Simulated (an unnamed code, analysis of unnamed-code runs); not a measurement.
# NaS (P6_3/mmc), nudged elastic band: Na_i by the interstitialcy path (q = +1), part 3 of 4

Aim: the barrier of one jump in NaS (P6_3/mmc) at charge +1: Na_i by the interstitialcy path. The model is a cell of 32 host atoms with 1 Na put in; Na is the atom that moves.

unnamed code; plane-wave PAW DFT, PBEsol; nudged elastic band between two relaxed defect structures at fixed charge in a uniform background.

So far, barrier forward (eV): step 4 (nudged elastic band, charge +1) 0.344.

In doubt: a hybrid run on one k-point (step 9), which bears on gaps, levels and energies.

**5. Single point at the start point, PBEsol, denser k-mesh**

Three single points on a mesh of more k-points (start, top, end) test the sampling. The start is shown; top and end are run alike.

This step: plane-wave PAW DFT, PBEsol; single point of a defect supercell on a structure of the PBEsol path.

Contents of qp1.start.mesh/input.yaml:

```yaml
crystal:
  lattice:
    - [8.91764407, 0.0, 0.0]
    - [-4.45882204, 7.72290631, 0.0]
    - [0.0, 0.0, 10.06536408]
  atoms:
    - { symbol: Na, position: [-0.00073917, -0.00015383, 0.00503313] }
    - { symbol: Na, position: [-0.00068791, -0.001063, 0.49540692] }
[... 2 atom lines left out ...]
    - { symbol: S, position: [0.16251369, 0.33610087, 0.64218685] }
[... 2 atom lines left out ...]
    - { symbol: S, position: [0.16368195, 0.33747072, 0.85835349] }
    - { symbol: Na, position: [-0.000134, 0.49978883, 0.03758201] }
[... 2 atom lines left out ...]
    - { symbol: Na, position: [0.35477012, 0.67705313, 0.75024123] }
    - { symbol: S, position: [0.16382179, 0.82574579, 0.64215126] }
    - { symbol: S, position: [0.33364715, 0.66603235, 0.14318775] }
[... 1 atom line left out ...]
    - { symbol: S, position: [0.16219852, 0.8255758, 0.85830985] }
[... 3 atom lines left out ...]
    - { symbol: Na, position: [0.82279021, 0.14510942, 0.7504144] }
    - { symbol: S, position: [0.67432691, 0.33769674, 0.64210593] }
[... 2 atom lines left out ...]
    - { symbol: S, position: [0.67413254, 0.33603297, 0.85827032] }
[... 3 atom lines left out ...]
    - { symbol: Na, position: [0.82271499, 0.67713564, 0.75016795] }
[... 4 atom lines left out ...]
    - { symbol: Na, position: [0.00013148, 0.49976536, 0.75008831] }
total_charge: 1
basis:
  ecutwfc: 420
  xc_grid: 2
hamiltonian:
  xc: pbesol
kpoints:
  mp_grid: { grid: [2, 2, 2], shift: [0.5, 0.5, 0.5] }
scf:
  occupations: { method: fixed }
  max_iter: 60
output:
  forces: true
  eigenvalues: true
checkpoint:
  write: "../qp1.start.mesh.run"
  compress: false
  write_wavefunctions: false
  write_every: 100000
```

On the command line:

```sh
dft run input.yaml --threads 4 --pin off --max-ram 7536MiB --backend cpu --events-out ev --progress --plain --runs-dir out
```

Numbers of over 12 decimals in the logs are rounded to 6 here.

Output:

```text
[...]
Crystal: 33 atoms, lattice volume = 693.203 Å³
Basis set: ecut = 420 eV, 13539 PW (Γ), exchange–correlation on 120×120×144 points (8 copies of the dense FFT grid, shifted against one another)
Bands: 157, of which v1, the nominal top of the filled ones, is band 124 counted from 1 (123 counted from 0)
Symmetry: 1 space group operations
[...]
k-points: 4 of 8 (time reversal used)
[...]
SCF iter   1: F=—  HF=-39279.953074 eV  |F-HF|=—  |Δ(HF+E_count)|=         —  Δρ=6.75e-3  dr2=3.48e-1  ethr=1.77e-3  ⟨swp⟩=5.0  Hψ=2004  notcnv=0  defer=122
[...]
SCF iter   3: F=—  HF=-39279.790538 eV  |F-HF|=—  |Δ(HF+E_count)|=   2.97e-2  Δρ=7.46e-4  dr2=6.03e-3  ethr=2.71e-5  ⟨swp⟩=2.0  Hψ=730  notcnv=0  defer=72
[...]
E sigma→0 (E₀):  -39279.789258 eV
Fermi energy:    3.981140 eV
[...]
--- Forces (eV/Å), atoms counted from 1 ---
  atom   1  Na     0.00337472     0.00231965    -0.00336077
  atom   2  Na     0.00336048     0.00118809     0.00355044
  [... 2 atoms left out ...]
  atom   5  S      0.03133155    -0.00966119    -0.00804527
  [... 2 atoms left out ...]
  atom   8  S      0.02580605    -0.02387931     0.00734428
  atom   9  Na     0.00061769    -0.00021792    -0.00868674
  [... 2 atoms left out ...]
  atom  12  Na     0.00531234     0.00361582    -0.00028261
  [... 3 atoms left out ...]
  atom  16  S      0.01006851     0.03438824     0.00819263
  [... 3 atoms left out ...]
  atom  20  Na     0.00035330    -0.00652827    -0.00070491
  atom  21  S     -0.02520785    -0.02554846    -0.00816152
  [... 2 atoms left out ...]
  atom  24  S     -0.03248807    -0.00938751     0.00784331
  [... 3 atoms left out ...]
  atom  28  Na    -0.00482182     0.00301195    -0.00053686
  [... 4 atoms left out ...]
  atom  33  Na    -0.00130188     0.00060561     0.00114603
  max |Σ_I F_I| component: 1.98e-5 eV/Å
--- Band table (eV) ---
[...]
[... further k-points left out ...]
[key lines of the parts left out:]
SCF converged after 8 iterations
Free energy (F): -39279.789258 eV
```

Elapsed: 15 s, on 4 threads of Intel Xeon Platinum 8259CL at 2.50GHz (Skylake/Cascade Lake), shared host; peak memory 2 GiB.

Numbers from this step:

```yaml
free_energy: -39279.7893 eV
```

**6. Barrier from single points, PBEsol, denser k-mesh**

Analysis of the runs above: barrier from PBEsol single points on the PBEsol path.

It gives:

```yaml
barrier_forward: 0.3458 eV
barrier_backward: 0.3457 eV
end_less_start: 9.01e-5 eV
```

This gives 0.346 eV against the band's 0.344 eV (backward 0.346 against 0.344 eV), so the sampling was enough for this path.

**7. Single point at the start point, r2SCAN**

Three single points with a meta-GGA, at its higher cutoff of 500 eV, show what it does to the barrier on the path found. The start is shown; top and end are run alike.

This step: plane-wave PAW DFT, r2SCAN; single point of a defect supercell on a structure of the PBEsol path.

qp1.start.r2scan/input.yaml, as its differences from qp1.start.mesh/input.yaml of step 5:

```diff
@@ -30,8 +30,8 @@
 basis:
-  ecutwfc: 420
+  ecutwfc: 500
   xc_grid: 2
 hamiltonian:
-  xc: pbesol
+  xc: r2scan
 kpoints:
-  mp_grid: { grid: [2, 2, 2], shift: [0.5, 0.5, 0.5] }
+  mp_grid: { grid: [1, 1, 1] }
 scf:
@@ -43,3 +43,3 @@
 checkpoint:
-  write: "../qp1.start.mesh.run"
+  write: "../qp1.start.r2scan.run"
   compress: false
```

Output:

```text
[...]
Crystal: 33 atoms, lattice volume = 693.203 Å³
Basis set: ecut = 500 eV, 17629 PW (Γ), exchange–correlation on 144×144×150 points (8 copies of the dense FFT grid, shifted against one another)
Bands: 157, of which v1, the nominal top of the filled ones, is band 124 counted from 1 (123 counted from 0)
Symmetry: 1 space group operations
[...]
k-points: 1
[...]
SCF iter   1: F=—  HF=-39835.254370 eV  |F-HF|=—  |Δ(HF+E_count)|=         —  Δρ=1.44e-2  dr2=8.21e-1  dr2_τ=1.50e-1  ethr=1.77e-3  ⟨swp⟩=5.0  Hψ=480  notcnv=0  defer=29
[...]
SCF iter   7: F=-39835.192554 eV  HF=-39835.192554 eV  |F-HF|=2.85e-8  |Δ(HF+E_count)|=   1.03e-6  Δρ=2.90e-6  dr2=9.13e-8  dr2_τ=3.25e-9  ethr=4.03e-11  ⟨swp⟩=17.0  Hψ=729  notcnv=0
SCF 1 converged in 7 iterations: F = -39835.192554 eV  dr2 = 9.13e-8
[...]
SCF converged after 7 iterations
Free energy (F): -39835.192554 eV
[...]
Internal energy: -39835.192554 eV  (E = F + TS)
E sigma→0 (E₀):  -39835.192554 eV
Fermi energy:    3.933032 eV
[...]
--- Forces (eV/Å), atoms counted from 1 ---
  atom   1  Na     0.00154540     0.00091608    -0.00132143
  atom   2  Na     0.00113472     0.00059665     0.00157607
  [... 2 atoms left out ...]
  atom   5  S      0.01006416    -0.00231852     0.07326159
  [... 2 atoms left out ...]
  atom   8  S      0.00827126    -0.00880049    -0.07373275
  atom   9  Na     0.00032202    -0.00004158    -0.02987019
  [... 2 atoms left out ...]
  atom  12  Na    -0.01742590    -0.00877929    -0.00027011
  [... 3 atoms left out ...]
  atom  16  S      0.00490157     0.01238669    -0.07285282
  [... 3 atoms left out ...]
  atom  20  Na    -0.00019948     0.01934622    -0.00074309
  atom  21  S     -0.00837104    -0.00963625     0.07307863
  [... 2 atoms left out ...]
  atom  24  S     -0.01153386    -0.00252520    -0.07325110
  [... 3 atoms left out ...]
  atom  28  Na     0.01699750    -0.00954601    -0.00050228
  [... 4 atoms left out ...]
  atom  33  Na     0.00002319    -0.00025233     0.00130054
  max |Σ_I F_I| component: 2.13e-3 eV/Å
--- Band table (eV) ---
[...]
```

The job ended after 6.6 s (4 threads; peak memory 1 GiB; 23 s of CPU time).

Numbers from this step:

```yaml
free_energy: -39835.1926 eV
```

**8. Barrier from single points, r2SCAN**

Analysis of the runs above: barrier from r2SCAN single points on the PBEsol path.

It gives:

| Quantity | Value |
| --- | --- |
| barrier forward | 0.4016 eV |
| barrier backward | 0.4014 eV |
| end less start | 2.06e-4 eV |

This gives 0.402 eV against the band's 0.344 eV.

**9. Single point at the start point, HSE06**

A whole band with exact exchange would cost too much, so three single points on the path found stand in. The start is shown; top and end are run alike.

This step: plane-wave PAW DFT, HSE06; single point of a defect supercell on a structure of the PBEsol path.

qp1.start.hse06/input.yaml, as its differences from qp1.start.r2scan/input.yaml of step 7:

```diff
@@ -30,6 +30,6 @@
 basis:
-  ecutwfc: 500
+  ecutwfc: 420
   xc_grid: 2
 hamiltonian:
-  xc: r2scan
+  xc: hse06
 kpoints:
@@ -43,3 +43,3 @@
 checkpoint:
-  write: "../qp1.start.r2scan.run"
+  write: "../qp1.start.hse06.run"
   compress: false
```

Output:

```text
[...]
exact exchange: scf.exx.singularity resolves to wigner_seitz, which cuts the screened interaction at the faces of the exchange supercell's Wigner-Seitz cell, so that each pair interacts once, at the shortest of its separations (the periodic images that this [...]
[...]
davidson cushion auto → on  (no smearing: the cushion is to keep the highest requested band from converging to the state above it; pin scf.eigensolver.cushion to override)
Crystal: 33 atoms, lattice volume = 693.203 Å³
Basis set: ecut = 420 eV, 13539 PW (Γ), exchange–correlation on 120×120×144 points (8 copies of the dense FFT grid, shifted against one another)
Bands: 157, of which v1, the nominal top of the filled ones, is band 124 counted from 1 (123 counted from 0)
Symmetry: 1 space group operations
[...]
k-points: 1
[...]
SCF iter   1: F=—  HF=-39732.123931 eV  |F-HF|=—  |Δ(HF+E_count)|=         —  Δρ=8.42e-3  dr2=4.02e-1  ethr=1.77e-3  ⟨swp⟩=14.0  Hψ=712  notcnv=0
[...]
Internal energy: -39744.510409 eV  (E = F + TS)
E sigma→0 (E₀):  -39744.510409 eV
Fermi energy:    3.470396 eV
[...]
--- Forces (eV/Å), atoms counted from 1 ---
  atom   1  Na    -0.00025329     0.00011828     0.00858029
  atom   2  Na    -0.00043701    -0.00053298    -0.00844735
  [... 2 atoms left out ...]
  atom   5  S      0.00981253    -0.00143355     0.30575433
  [... 2 atoms left out ...]
  atom   8  S      0.00744888    -0.00904585    -0.30652587
  atom   9  Na     0.00027303    -0.00005119     0.00076479
  [... 2 atoms left out ...]
  atom  12  Na    -0.00233019    -0.00018016    -0.00031030
  [... 3 atoms left out ...]
  atom  16  S      0.00570537     0.01203008    -0.30554675
  [... 3 atoms left out ...]
  atom  20  Na    -0.00016930     0.00197626    -0.00066268
  atom  21  S     -0.00759126    -0.01007288     0.30565653
  [... 2 atoms left out ...]
  atom  24  S     -0.01151409    -0.00164135    -0.30597839
  [... 3 atoms left out ...]
  atom  28  Na     0.00196773    -0.00089332    -0.00052427
  [... 4 atoms left out ...]
  atom  33  Na    -0.00030815     0.00003989     0.00120204
  max |Σ_I F_I| component: 1.93e-4 eV/Å
--- Band table (eV) ---
[...]
[key lines of the parts left out:]
Free energy (F): -39744.510409 eV
```

Elapsed: 34 s, on 4 threads; peak memory 1.1 GiB.

Numbers from this step:

```yaml
free_energy: -39744.5104 eV
```

**10. Barrier from single points, HSE06**

Analysis of the runs above: barrier from HSE06 single points on the PBEsol path.

It gives:

- barrier forward: 0.3585 eV
- barrier backward: 0.3585 eV
- end less start: 7.48e-5 eV

This gives 0.359 eV against the band's 0.344 eV.

[end of part 3 of 4]

[Logs are printed without paths, hosts, clocks, repeated set-up lines and the standing remarks that a program may print on its own settings, such as how far it seeks lower states.]

[Hosts, paths, dates, database ids (printed as entryN), source tags and the programs' standing remarks are cut or masked in the printed files.]
